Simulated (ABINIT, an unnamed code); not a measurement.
# RbCl (Pm-3m): elastic constants by linear response, part 3 of 3

Aim: elastic and dielectric response of RbCl (Pm-3m).

ABINIT 10.8.3; DFT LDA, scalar-relativistic, plane waves, PseudoDojo norm-conserving pseudopotentials.

So far, mean static dielectric tensor (ions relaxed, fixed cell): step 6 (modes with the sum rule) 6.72.

## 7. Finite strains in the unnamed code

Finite strains of the cell give the same constants by another road.

This step: DFT LDA, scalar-relativistic, plane waves, PseudoDojo norm-conserving pseudopotentials (unnamed code).

input.yaml

```yaml
crystal:
  lattice:
    - [3.7854334466, 0.0, 0.0]
    - [0.0, 3.7854334466, 0.0]
    - [0.0, 0.0, 3.7854334466]
  atoms:
    - { symbol: Rb, position: [0.0, 0.0, 0.0] }
    - { symbol: Cl, position: [0.5, 0.5, 0.5] }
kpoints:
  mp_grid: { grid: [6, 6, 6] }
hamiltonian:
  xc: lda
  pseudopotentials: { kind: nc, accuracy: standard }
scf:
  occupations: { method: fixed }
output:
  forces: true
  stress: true
  eigenvalues: true
basis:
  ecutwfc: 653.073
elastic:
  mode: relaxed_ion
```

Started as:

```console
$ dft run input.yaml --threads 2 --pin off --max-ram 4096MiB --backend cpu --events-out ev --progress --plain --runs-dir out
```

Log:

```text
Warning: basis.ecutwfc = 653.073 eV is below the records' recommended 761.918815 eV, and the density's cutoff is lower with it unless basis.ecutrho_ratio is high enough to keep the records' density cutoff: compare with a run at a higher cutoff
Engine: dft, aarch64-unknown-linux-gnu
Pseudopotentials: kind: nc
Pseudopotential: Rb, nc, valence charge 9, recommended cutoff 571.439111 eV (normal), Rb.nc.paw (PseudoDojo's, or run here from an input of PseudoDojo's; its table is named by hamiltonian.pseudopotentials.accuracy)
Pseudopotential: Cl, nc, valence charge 7, recommended cutoff 761.918815 eV (normal), Cl.nc.paw (PseudoDojo's, or run here from an input of PseudoDojo's; its table is named by hamiltonian.pseudopotentials.accuracy)
Functional definition: SPW92
  exchange = slater_x
  correlation = pw_c
Crystal: 2 atoms, lattice volume = 54.243 Å³
Basis set: ecut = 653.073 eV, 2103 PW (Γ)
Bands: 12, of which v1, the nominal top of the filled ones, is band 8 counted from 1 (7 counted from 0)
Symmetry: 48 space group operations
Space group: Pm-3m (ITA 221), of the structure as read, at distance tolerance 3.8e-5 Å
k-points: 20 of 216
Non-local potential: Rb, projectors of the file, l = 0: 2, l = 1: 2, l = 2: 2
Non-local potential: Cl, projectors of the file, l = 0: 2, l = 1: 2, l = 2: 2
Initial density: superposition of atomic densities (chi_scale 0.1, normalization cell, long waves kept (reshape's long-wave potential 0.00 eV rms))
Initial wavefunctions: pseudopotential atomic-orbital guess
Functional: x = slater, c = lda
SCF iter   1: F=—  HF=-1188.599736 eV  |F-HF|=—  |Δ(HF+E_count)|=         —  Δρ=4.43e-2  dr2=1.88e0  ethr=3.10e-3  ⟨swp⟩=5.2  Hψ=1423  notcnv=0  defer=15
preconditioner: auto → none  [insulator: Δε(μ)=3.747 eV  Ē_g=13.705 eV  n_scr=6 (ndim 8)  ℏωp=18.9 eV  f_vac=0.000  ε∞_Penn≈2.9]
SCF iter   2: F=—  HF=-1187.868260 eV  |F-HF|=—  |Δ(HF+E_count)|=   7.31e-1  Δρ=1.19e-2  dr2=1.01e-1  ethr=3.10e-3  ⟨swp⟩=3.1  Hψ=697  notcnv=0  defer=18
SCF iter   3: F=—  HF=-1187.839561 eV  |F-HF|=—  |Δ(HF+E_count)|=   2.87e-2  Δρ=3.67e-3  dr2=6.87e-3  ethr=6.29e-4  ⟨swp⟩=2.4  Hψ=397  notcnv=0  defer=34
SCF iter   4: F=—  HF=-1187.838834 eV  |F-HF|=—  |Δ(HF+E_count)|=   7.27e-4  Δρ=9.68e-4  dr2=3.34e-4  ethr=4.30e-5  ⟨swp⟩=2.5  Hψ=465  notcnv=0  defer=35
SCF iter   5: F=—  HF=-1187.838883 eV  |F-HF|=—  |Δ(HF+E_count)|=   4.89e-5  Δρ=5.53e-5  dr2=2.24e-6  ethr=2.09e-6  ⟨swp⟩=2.8  Hψ=384  notcnv=0  defer=35
SCF iter   6: F=—  HF=-1187.838883 eV  |F-HF|=—  |Δ(HF+E_count)|=   2.87e-8  Δρ=1.41e-5  dr2=6.31e-8  ethr=1.40e-8  ⟨swp⟩=2.3  Hψ=364  notcnv=0  defer=5
SCF iter   7: F=—  HF=-1187.838883 eV  |F-HF|=—  |Δ(HF+E_count)|=   5.02e-7  Δρ=5.51e-7  dr2=1.29e-10  ethr=3.94e-10  ⟨swp⟩=2.4  Hψ=378  notcnv=0  defer=2
SCF iter   8: F=—  HF=-1187.838883 eV  |F-HF|=—  |Δ(HF+E_count)|=  1.39e-11  Δρ=1.24e-7  dr2=1.40e-11  ethr=8.04e-13 (applied; sched 1.00e-12)  ⟨swp⟩=2.4  Hψ=396  notcnv=0  defer=2
SCF iter   9: F=-1187.838883 eV  HF=-1187.838883 eV  |F-HF|=2.27e-13  |Δ(HF+E_count)|=  5.23e-12  Δρ=9.16e-9  dr2=3.77e-14  ethr=1.00e-12  ⟨swp⟩=6.6  Hψ=1725  notcnv=0
SCF 1 converged in 9 iterations: F = -1187.838883 eV  dr2 = 3.77e-14
Crystal: 2 atoms, lattice volume = 54.026 Å³
Basis set: ecut = 653.073 eV, 2071 PW (Γ)
Symmetry: 16 space group operations
k-points: 40 of 216
Initial density: handed on by an earlier stage of this run
Initial wavefunctions: those handed on with the density
iter 1 solved again at ethr=3.14e-7 eV; its pass at ethr=3.10e-3 eV (dr2=5.02e-5 eV) is discarded
[...]
preconditioner: auto → none  [insulator: Δε(μ)=5.103 eV  Ē_g=13.970 eV  n_scr=6 (ndim 8)  ℏωp=18.9 eV  f_vac=0.000  ε∞_Penn≈2.8]
[...]
SCF 2 converged in 7 iterations: F = -1187.838778 eV  dr2 = 6.62e-14
Crystal: 2 atoms, lattice volume = 54.460 Å³
[...]
preconditioner: auto → none  [insulator: Δε(μ)=5.070 eV  Ē_g=13.949 eV  n_scr=6 (ndim 8)  ℏωp=18.8 eV  f_vac=0.000  ε∞_Penn≈2.8]
[...]
SCF 3 converged in 5 iterations: F = -1187.838757 eV  dr2 = 2.87e-14
Crystal: 2 atoms, lattice volume = 54.352 Å³
[...]
preconditioner: auto → none  [insulator: Δε(μ)=5.084 eV  Ē_g=13.956 eV  n_scr=6 (ndim 8)  ℏωp=18.8 eV  f_vac=0.000  ε∞_Penn≈2.8]
[...]
SCF 4 converged in 3 iterations: F = -1187.838846 eV  dr2 = 6.65e-14
Crystal: 2 atoms, lattice volume = 54.135 Å³
[...]
preconditioner: auto → none  [insulator: Δε(μ)=5.103 eV  Ē_g=13.968 eV  n_scr=6 (ndim 8)  ℏωp=18.9 eV  f_vac=0.000  ε∞_Penn≈2.8]
[...]
SCF 5 converged in 4 iterations: F = -1187.838877 eV  dr2 = 4.86e-15
Basis set: ecut = 653.073 eV, 2095 PW (Γ)
Symmetry: 8 space group operations
k-points: 52 of 216
[...]
preconditioner: auto → none  [insulator: Δε(μ)=5.098 eV  Ē_g=13.960 eV  n_scr=6 (ndim 8)  ℏωp=18.9 eV  f_vac=0.000  ε∞_Penn≈2.8]
[...]
SCF 6 converged in 7 iterations: F = -1187.838876 eV  dr2 = 1.72e-14
[...]
SCF iter   4: F=—  HF=-1187.838876 eV  |F-HF|=—  |Δ(HF+E_count)|=  4.34e-11  Δρ=3.55e-8  dr2=1.00e-13  ethr=1.00e-12  ⟨swp⟩=4.7  Hψ=2874  notcnv=0
SCF iter   5: F=-1187.838876 eV  HF=-1187.838876 eV  |F-HF|=2.27e-13  |Δ(HF+E_count)|=    0.00e0  Δρ=4.36e-9  dr2=2.87e-15  ethr=1.00e-12  ⟨swp⟩=4.9  Hψ=2113  notcnv=0
SCF 7 converged in 5 iterations: F = -1187.838876 eV  dr2 = 2.87e-15
SCF iter   1: F=—  HF=-1187.838887 eV  |F-HF|=—  |Δ(HF+E_count)|=         —  Δρ=8.31e-7  dr2=2.30e-11  ethr=1.00e-12  ⟨swp⟩=7.2  Hψ=4202  notcnv=0  defer=66
preconditioner: auto → none  [insulator: Δε(μ)=5.098 eV  Ē_g=13.961 eV  n_scr=6 (ndim 8)  ℏωp=18.9 eV  f_vac=0.000  ε∞_Penn≈2.8]
SCF iter   2: F=—  HF=-1187.838887 eV  |F-HF|=—  |Δ(HF+E_count)|=  1.02e-10  Δρ=4.17e-7  dr2=5.70e-12  ethr=1.44e-13 (applied; sched 1.00e-12)  ⟨swp⟩=1.0  Hψ=1040  notcnv=0  defer=66
SCF iter   3: F=—  HF=-1187.838887 eV  |F-HF|=—  |Δ(HF+E_count)|=  3.43e-11  Δρ=1.55e-8  dr2=1.69e-13  ethr=3.56e-14 (applied; sched 1.00e-12)  ⟨swp⟩=2.0  Hψ=977  notcnv=0  defer=66
SCF iter   4: F=-1187.838887 eV  HF=-1187.838887 eV  |F-HF|=0.00e0  |Δ(HF+E_count)|=    0.00e0  Δρ=2.34e-9  dr2=9.51e-16  ethr=1.00e-12  ⟨swp⟩=4.9  Hψ=2158  notcnv=0
SCF 8 converged in 4 iterations: F = -1187.838887 eV  dr2 = 9.51e-16
SCF iter   1: F=—  HF=-1187.838887 eV  |F-HF|=—  |Δ(HF+E_count)|=         —  Δρ=8.31e-7  dr2=2.30e-11  ethr=1.00e-12  ⟨swp⟩=7.0  Hψ=4249  notcnv=0  defer=63
SCF iter   2: F=—  HF=-1187.838887 eV  |F-HF|=—  |Δ(HF+E_count)|=  1.02e-10  Δρ=4.17e-7  dr2=5.69e-12  ethr=1.44e-13 (applied; sched 1.00e-12)  ⟨swp⟩=1.0  Hψ=1040  notcnv=0  defer=63
SCF iter   3: F=—  HF=-1187.838887 eV  |F-HF|=—  |Δ(HF+E_count)|=  3.46e-11  Δρ=1.64e-8  dr2=1.90e-13  ethr=3.56e-14 (applied; sched 1.00e-12)  ⟨swp⟩=2.0  Hψ=979  notcnv=0  defer=63
SCF iter   4: F=-1187.838887 eV  HF=-1187.838887 eV  |F-HF|=0.00e0  |Δ(HF+E_count)|=    0.00e0  Δρ=2.65e-9  dr2=1.17e-15  ethr=1.00e-12  ⟨swp⟩=5.0  Hψ=2159  notcnv=0
SCF 9 converged in 4 iterations: F = -1187.838887 eV  dr2 = 1.17e-15
SCF converged after 9 iterations
Free energy (F): -1187.838883 eV
Harris-Foulkes:  -1187.838883 eV  (|F-HF|=2.27e-13)
Internal energy: -1187.838883 eV  (E = F + TS)
E sigma→0 (E₀):  -1187.838883 eV
Fermi energy:    3.435969 eV
--- Per-component energies (eV) ---
  E_band       = -73.232104
  E_kinetic    = 351.174055
  E_local      = -518.650171  (includes V_loc(G=0)·N_el)
  E_nonlocal   = 28.980114
  E_hartree    = 158.579341
  E_xc         = -314.195384
  E_vxc        = -251.894784  (∫ρ·V_xc dr)
  E_ewald      = -893.726837
  E_smearing   = -0.000000  (= −TS)
  E_closure    = -0.000000  (closes the sum)
  Σ components = -1187.838883   (vs F -1187.838883, Δ=0.00e0)
--- Forces (eV/Å), atoms counted from 1 ---
  atom   1  Rb    -0.00000000     0.00000000     0.00000000
  atom   2  Cl     0.00000000    -0.00000000     0.00000000
  max |Σ_I F_I| component: 1.66e-29 eV/Å
--- Stress (GPa, compression-positive) ---
        0.000008      -0.000000       0.000000
        0.000000       0.000008       0.000000
        0.000000      -0.000000       0.000008
  P = ⅓ Tr σ = 0.0000 GPa (0.000 kbar)
--- Band table (eV; the first three rows and the last of 20) ---
  k-point 0: bands = [... 4 lower, -4.7417, 3.3628, 3.3628, 3.3628, 8.5341, 9.2412, 9.2412, 14.6408]
  k-point 1: bands = [... 4 lower, -4.7138, 2.7999, 3.3154, 3.3154, 9.2835, 9.4890, 9.9850, 14.4633]
  k-point 2: bands = [... 4 lower, -4.6568, 1.9198, 3.2159, 3.2159, 10.1777, 10.8320, 11.5249, 14.0505]
  k-point 19: bands = [... 4 lower, -5.1995, 1.8691, 1.8691, 1.8691, 13.3113, 13.3113, 13.3113, 13.5930]
--- Elastic constants: 2 strain directions × 4 members + reference (group order 48) ---
  dense FFT box of the reference and of every strained cell: 32×32×32
  strains applied: 11, 23; error gains: componentwise 1.00 (the most a stress slope's error grows in a printed constant), spectral 1.73 (1 for all six strains in a standard setting)
  C = ∂σ_k/∂η_j (tension-positive GPa; Voigt order 11 22 33 23 13 12):
        52.528     14.040     14.040     -0.000     -0.000     -0.000
        14.040     52.528     14.040     -0.000     -0.000     -0.000
        14.040     14.040     52.528     -0.000     -0.000     -0.000
        -0.000     -0.000     -0.000     13.334      0.000      0.000
         0.000      0.000     -0.000      0.000     13.334      0.000
         0.000      0.000     -0.000      0.000      0.000     13.334
  reference stress σ⁰ (GPa):     -0.000     -0.000     -0.000      0.000     -0.000      0.000
  C* (energy form; C + prestress term) asymmetry max|C*_kj − C*_jk| = 7.105e-15 GPa — a small one proves nothing (zero by symmetry where the batch's group is 432, −43m or m−3m); a large one is finite-difference/SCF noise where every solve meets its electron count
  moduli (Voigt/Reuss/Hill, GPa): K = 26.87/26.87/26.87   G = 15.70/15.20/15.45   E = 38.89   ν = 0.259
  mechanically stable: yes (min eigenvalue of sym C = 13.33 GPa)
  strain η (Voigt 11):  stress-route row diagonal C_11 = 52.53 GPa, energy-path curvature d²(F+E_count+ΔE)/dδ²/Ω₀ = 52.60 GPa
    cells at ±δ against ±2δ: C11 52.54 and 52.56 GPa, apart by 0.05 % of the column's largest entry
         δ    σ_11 (GPa)             F (eV)   n_scf  n_hpsi   n_pw
    -4.000e-3      -0.2120       -1187.8387779       7    9946   2071   relax 0 steps, max|allowed force component| 8.87e-31 eV/Å
    -2.000e-3      -0.1054       -1187.8388772       4    7567   2103   relax 0 steps, max|allowed force component| 2.96e-30 eV/Å
     2.000e-3       0.1047       -1187.8388460       3    6857   2103   relax 0 steps, max|allowed force component| 2.76e-30 eV/Å
     4.000e-3       0.2085       -1187.8387565       5    8148   2103   relax 0 steps, max|allowed force component| 1.97e-31 eV/Å
  strain η (Voigt 23):  stress-route row diagonal C_44 = 13.33 GPa, energy-path curvature d²(F+E_count+ΔE)/dδ²/Ω₀ = 13.37 GPa
    cells at ±δ against ±2δ: C44 13.34 and 13.34 GPa, apart by 0.05 % of the column's largest entry
         δ    σ_23 (GPa)             F (eV)   n_scf  n_hpsi   n_pw
    -4.000e-3      -0.0534       -1187.8388757       7   12075   2095   relax 0 steps, max|allowed force component| 1.13e-30 eV/Å
    -2.000e-3      -0.0267       -1187.8388870       4    9315   2103   relax 0 steps, max|allowed force component| 4.44e-31 eV/Å
     2.000e-3       0.0267       -1187.8388870       4    9265   2103   relax 0 steps, max|allowed force component| 1.97e-31 eV/Å
     4.000e-3       0.0534       -1187.8388757       5   11745   2095   relax 0 steps, max|allowed force component| 1.36e-29 eV/Å
```

Wall time 20 s (2 threads of Arm Neoverse N1, shared host); peak memory 0.31 GiB.

Numbers from this step:

| Item | Value |
| --- | --- |
| pressure | 8.10e-6 GPa |

The Voigt bulk modulus by finite strains is 26.87 GPa.

## 8. The two compared

The two runs side by side. Further quantities:

| quantity | ABINIT | unnamed code |
| --- | --- | --- |
| C11 (GPa) | 52.86 | 52.53 |
| C12 (GPa) | 14.18 | 14.04 |
| C13 (GPa) | 14.18 | 14.04 |
| C22 (GPa) | 52.86 | 52.53 |
| C23 (GPa) | 14.18 | 14.04 |
| C33 (GPa) | 52.86 | 52.53 |
| C44 (GPa) | 13.47 | 13.33 |
| C55 (GPa) | 13.47 | 13.33 |
| C66 (GPa) | 13.47 | 13.33 |

## 9. Summary of results

```yaml
space_group_after_relaxation: Pm-3m
volume_per_atom: 27.1 Å³
highest_optical_zone_centre_mode_no_lo_to_term: 120.1 cm⁻¹
highest_mode_moved_by_the_lo_to_term: 182.8 cm⁻¹
mean_high_frequency_dielectric_constant: 2.90
largest_born_charge_in_size_third_of_the_trace: 1.23 e
mean_static_dielectric_constant: 6.72
c11_c33_c44_c12_relaxed_ions: 52.86, 52.86, 13.47, 14.18 GPa
imaginary_optical_modes_at_the_zone_centre_no_q_mesh_in_this_session: none
```

RbCl (Pm-3m) has a bulk modulus of 27.07 GPa (Voigt mean, relaxed ions). With an inversion centre the piezoelectric tensor vanishes by symmetry. At the LDA level the optical modes of RbCl (Pm-3m) at the zone centre (no LO-TO term) lie at 120 cm⁻¹. Along the directions run, the highest mode that the macroscopic field moves lies at 183 cm⁻¹. Lattice motion raises the mean dielectric constant from 2.902 to 6.722. Clamped and relaxed constants agree within 0.5 GPa. Strain response and finite strains agree within 0.6 % of the largest constant. The Born charge of Rb is 1.234 e against a formal charge of +1, somewhat above it. The Lyddane-Sachs-Teller relation holds: (ωLO/ωTO)² is 2.32 and ε₀/ε∞ is 2.32. These are harmonic frequencies at zero temperature: anharmonic shifts and linewidths and thermal expansion are left out. The unnamed code warns that the cutoff lies 14 % under the one recommended for these files. The structure comes from a database by way of an earlier relaxation and need not be the phase that is stable at ambient conditions.

[Host names and launcher messages were left out of these logs when they were recorded.]

[Logs are printed without paths, hosts, clocks, repeated set-up lines and the standing remarks that a program may print on its own settings, such as how far it seeks lower states.]

[Hosts, paths, dates, database ids (printed as entryN), source tags and the programs' standing remarks are cut or masked in the printed files.]
